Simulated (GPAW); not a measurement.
**TiO2 (model structure) sheet: optical absorption**

A sheet has no bulk dielectric constant, so the results for TiO2 (model structure) are given per area. The cell was made here by substitution or stacking, whether or not such a phase is known. The cell given below was relaxed beforehand with the unnamed code.

Method: DFT, PBE, plane-wave PAW (GPAW data sets), scalar-relativistic, RPA, optical limit, in GPAW 26.7.0.

This is a report of a sequence of runs, with most program output left out.

## 1. Starting point

The cell holds 3 atoms: 1 Ti and 2 O. Cell: a = 2.989 Å, b = 2.989 Å, c = 18.848 Å, α = 90.0°, β = 90.0°, γ = 120.0°. All S replaced by O in a single layer of TiS2. Vacuum lies along c.

As a file:

```cif
data_structure
_symmetry_space_group_name_H-M 'P 1'
_symmetry_Int_Tables_number 1
_cell_length_a 2.9892
_cell_length_b 2.9892
_cell_length_c 18.8475
_cell_angle_alpha 90.000
_cell_angle_beta 90.000
_cell_angle_gamma 120.000
_cell_volume 145.85
loop_
_atom_site_label
_atom_site_type_symbol
_atom_site_fract_x
_atom_site_fract_y
_atom_site_fract_z
_atom_site_occupancy
Ti1 Ti 0.00000 0.00000 0.50000 1
O2 O 0.33333 0.66667 0.44880 1
O3 O 0.66667 0.33333 0.55120 1
```

## 2. Ground state

First the ground state: is it a metal or has it a gap?

This step: DFT, PBE, plane-wave PAW (GPAW data sets), scalar-relativistic, ground state (GPAW 26.7.0).

The input, gs.py:

```python
from ase import Atoms
from ase.dft.bandgap import bandgap
from gpaw import GPAW, PW, FermiDirac

atoms = Atoms(['Ti', 'O', 'O'],
              cell=[[2.98919468, 0.00000000, 0.00000000],
                    [-1.49459734, 2.58871853, 0.00000000],
                    [0.00000000, 0.00000000, 18.84750000]],
              scaled_positions=[[1.00000000, 1.00000000, 0.50000000],
                                [0.33333333, 0.66666667, 0.44879672],
                                [0.66666667, 0.33333333, 0.55120328]],
              pbc=[True, True, False])
atoms.calc = GPAW(mode=PW(500), xc='PBE', kpts={'size': (9, 9, 1), 'gamma': True},
                  occupations=FermiDirac(0.05), maxiter=150, txt='gs.txt')
print('energy (eV)', atoms.get_potential_energy())
print('Fermi level (eV)', atoms.calc.get_fermi_level())
print('valence electrons', atoms.calc.get_number_of_electrons())
print('gap (eV)', bandgap(atoms.calc, output=None)[0])
print('direct gap (eV)', bandgap(atoms.calc, direct=True, output=None)[0])
atoms.calc.write('gs.gpw')
```

Command:

```
OMP_NUM_THREADS=1 python gs.py
```

The job ended after 18 s (1 thread of Arm Neoverse V1, shared host; peak memory 0.18 GiB).

This step gave:

| Property | Result |
| --- | --- |
| energy | -24.91 eV |
| Fermi energy | -4.381 eV |
| gap on the k-mesh | 2.764 eV |
| direct gap on the mesh | 2.908 eV |
| electrons | 24 |

There is a gap, 2.76 eV on this mesh (points off the mesh can give less), so no carriers' term is needed.

## 3. Bands for the response

At the fixed density, many empty bands are solved on the mesh of the response, since the spectrum sums over them.

This step: DFT, PBE, plane-wave PAW (GPAW data sets), scalar-relativistic, bands at fixed density (GPAW 26.7.0).

The input, nscf.py:

```python
from ase.dft.bandgap import bandgap
from gpaw import GPAW, FermiDirac

calc = GPAW('gs.gpw').fixed_density(kpts={'size': (24, 24, 1), 'gamma': True}, nbands=37, convergence={'bands': 31},
                                    occupations=FermiDirac(0.001), txt='nscf.txt')
print('gap (eV)', bandgap(calc, output=None)[0])
print('direct gap (eV)', bandgap(calc, direct=True, output=None)[0])
calc.write('full.gpw', mode='all')
```

Command:

```
OMP_NUM_THREADS=1 python nscf.py
```

The job ended after 2.1 min (1 thread; peak memory 0.36 GiB).

This step gave:

| Quantity | Value |
| --- | --- |
| gap on the k-mesh | 2.718 eV |

## 4. Dielectric function, RPA

Transitions between filled and empty bands, summed over the zone, give the optical response, so mesh, band count and broadening shape it.

The induced potential is part of this response.

This step: DFT, PBE, plane-wave PAW (GPAW data sets), scalar-relativistic, RPA, optical limit (GPAW 26.7.0).

The input, df.py:

```python
from gpaw.response.df import DielectricFunction

df = DielectricFunction('full.gpw', frequencies={'type': 'nonlinear', 'domega0': 0.03, 'omega2': 8},
                        ecut=50,
                        eta=0.05,
                        nbands=31,
                        truncation='2D',
                        txt='df.txt')
for direction in ['x', 'z']:
    df.get_polarizability(xc='RPA', direction=direction, filename=f'df_{direction}.csv')
```

Command:

```
OMP_NUM_THREADS=1 python df.py
```

The job ended after 27 s (1 thread; peak memory 0.63 GiB).

Read-outs, printed or worked out from the files:

| Item | Value |
| --- | --- |
| static polarisability along x | 1.936 Å |

Some rows of df_x.csv (energy; Re and Im without local fields; Re and Im with them):

```text
0.000000, 1.967438, -0.000000, 1.935509, -0.000000
0.366838, 1.978058, 0.002920, 1.945807, 0.002831
0.747880, 2.012749, 0.006276, 1.979423, 0.006078
1.143969, 2.078768, 0.010604, 2.043285, 0.010246
1.556014, 2.190616, 0.017033, 2.151134, 0.016389
1.984998, 2.380858, 0.028698, 2.333529, 0.027410
2.431988, 2.747360, 0.059840, 2.681028, 0.056300
2.898142, 3.925993, 0.682996, 3.771201, 0.615417
3.384719, 2.902326, 2.476345, 2.956151, 2.271901
3.893091, 2.037952, 1.971129, 2.097897, 1.955277
4.424758, 1.536184, 4.120660, 1.835594, 4.263712
4.981356, 1.318269, 2.405308, 1.340405, 2.489504
5.564682, 0.891880, 2.488521, 0.808138, 2.658018
6.176709, 0.754988, 3.459471, 0.789374, 3.418665
6.819608, 0.397038, 3.434631, 0.205215, 3.415129
7.495775, -1.791994, 2.241061, -1.816731, 2.196956
8.207861, -2.248964, 1.111047, -2.249646, 1.172754
8.958808, -1.317198, 0.770763, -1.331566, 0.750969
9.751884, -1.075890, 1.230073, -1.016653, 1.223253
10.590737, -0.814096, 0.200673, -0.817438, 0.201945
11.479449, -0.390067, 0.155758, -0.397589, 0.156913
```

The absorbance of the free sheet, E ∥ x has structure finer than the step of the table below, so its rows give means over 0.25 eV, whole bins alone (the curve runs from 0 to 11.6 eV). Peaks (eV: height): 3.679: 6.05, 4.425: 10.7, 5.515: 8.87, 6.073: 13.5, 7.153: 15.6, 8.026: 13.2, 9.752: 7.04.

Sum at mesh points, not converged in k; values under the direct gap are tails of Lorentzian lines. Table of absorbance of the free sheet, E ∥ x by photon energy; means over each step:

photon energy (eV), absorbance of the free sheet, E ∥ x (%) and a bar:
```
     0.50        0.0 
     0.75        0.0 
     1.00        0.0 
     1.25        0.0 
     1.50        0.0 
     1.75        0.0 
     2.00        0.0 
     2.25        0.1 
     2.50        0.1 
     2.75        0.4 #
     3.00        2.0 ####
     3.25        3.5 #######
     3.50        4.1 #########
     3.75        5.2 ###########
     4.00        4.1 #########
     4.25        7.4 ###############
     4.50        9.7 ####################
     4.75        6.7 ##############
     5.00        7.0 ###############
     5.25        6.0 #############
     5.50        8.0 #################
     5.75        5.7 ############
     6.00       10.7 ######################
     6.25       11.5 ########################
     6.50       12.0 #########################
     6.75       12.3 ##########################
     7.00       14.3 ##############################
     7.25       14.3 ##############################
     7.50        9.7 ####################
     7.75        8.7 ##################
     8.00       11.6 ########################
     8.25        5.7 ############
     8.50        4.5 #########
     8.75        5.3 ###########
     9.00        3.9 ########
     9.25        3.4 #######
     9.50        3.5 #######
     9.75        5.8 ############
    10.00        3.3 #######
    10.25        2.2 #####
    10.50        1.5 ###
    10.75        1.1 ##
    11.00        1.1 ##
    11.25        0.8 ##
    11.50        1.1 ##
```

The Im polarisability per area has structure finer than the step of the table below, so its rows give means over 0.25 eV, whole bins alone (the curve runs from 0 to 11.6 eV). Peaks (eV: height): E ∥ x 3.385: 2.27, 3.679: 2.75, 4.425: 4.26, 5.515: 2.78, 6.073: 4.06, 7.153: 4.10, 8.026: 2.99; E ∥ z 8.208: 0.0771, 9.483: 0.0731.

Sum at mesh points, not converged in k; values under the direct gap are tails of Lorentzian lines. Table of Im polarisability per area by photon energy; means over each step:

| photon energy (eV) | E ∥ x (Å) | E ∥ z (Å) |
| --- | --- | --- |
| 0.25 | 0.00192 | 1.9e-5 |
| 0.50 | 0.00392 | 3.8e-5 |
| 0.75 | 0.00611 | 5.8e-5 |
| 1.00 | 0.00862 | 7.8e-5 |
| 1.25 | 0.0116 | 9.9e-5 |
| 1.50 | 0.0154 | 1.2e-4 |
| 1.75 | 0.0206 | 1.4e-4 |
| 2.00 | 0.0282 | 1.7e-4 |
| 2.25 | 0.0408 | 2.0e-4 |
| 2.50 | 0.0675 | 2.3e-4 |
| 2.75 | 0.202 | 2.8e-4 |
| 3.00 | 1.08 | 4.5e-4 |
| 3.25 | 1.78 | 7.6e-4 |
| 3.50 | 1.94 | 0.00148 |
| 3.75 | 2.33 | 0.00305 |
| 4.00 | 1.70 | 0.00162 |
| 4.25 | 2.96 | 0.00243 |
| 4.50 | 3.76 | 0.00441 |
| 4.75 | 2.37 | 0.00607 |
| 5.00 | 2.39 | 0.00710 |
| 5.25 | 1.93 | 0.00571 |
| 5.50 | 2.48 | 0.00838 |
| 5.75 | 1.67 | 0.0155 |
| 6.00 | 3.16 | 0.00904 |
| 6.25 | 3.30 | 0.00927 |
| 6.50 | 3.32 | 0.0123 |
| 6.75 | 3.29 | 0.0105 |
| 7.00 | 3.78 | 0.0135 |
| 7.25 | 3.65 | 0.00694 |
| 7.50 | 2.27 | 0.00558 |
| 7.75 | 1.94 | 0.0125 |
| 8.00 | 2.60 | 0.0493 |
| 8.25 | 1.16 | 0.0688 |
| 8.50 | 0.871 | 0.0436 |
| 8.75 | 1.00 | 0.0458 |
| 9.00 | 0.718 | 0.0390 |
| 9.25 | 0.603 | 0.0518 |
| 9.50 | 0.606 | 0.0684 |
| 9.75 | 1.00 | 0.0367 |
| 10.00 | 0.544 | 0.0325 |
| 10.25 | 0.352 | 0.0321 |
| 10.50 | 0.229 | 0.0385 |
| 10.75 | 0.165 | 0.0371 |
| 11.00 | 0.157 | 0.0462 |
| 11.25 | 0.117 | 0.0609 |
| 11.50 | 0.154 | 0.105 |

## 5. Outcome

```
static polarisability along x : 1.94 Å
```

At this level (PBE, RPA) the TiO2 sheet has a static in-plane polarisability of 1.94 Å and absorbs 0.1 % of green light at normal incidence. On the mesh the gap is 2.72 eV and the least direct gap 2.91 eV, so on this mesh the band edges lie at different points. Excitons and phonon-assisted transitions are missing; PBE gaps are as a rule too small, which pulls the onset down and the polarisability up. The curves end at 12 eV, about where the summed bands run out. GPAW gives the polarisability directly, with the Coulomb interaction cut off across the sheet. In this version of GPAW the matrix elements of the optical limit are incomplete, which can lower ε − 1 by up to a tenth where first-row anions or d states rule, and shift it by more in d metals. The sum runs over mesh points 0.10 Å⁻¹ apart with no interpolation, so peaks are partly noise of the mesh and static values carry its error.

[Machine, clock and banner lines and Python warnings are left out of the logs.]

[Logs are printed without paths, hosts, clocks, repeated set-up lines and the standing remarks that a program may print on its own settings, such as how far it seeks lower states.]

[Hosts, paths, dates, database ids (printed as entryN), source tags and the programs' standing remarks are cut or masked in the printed files.]
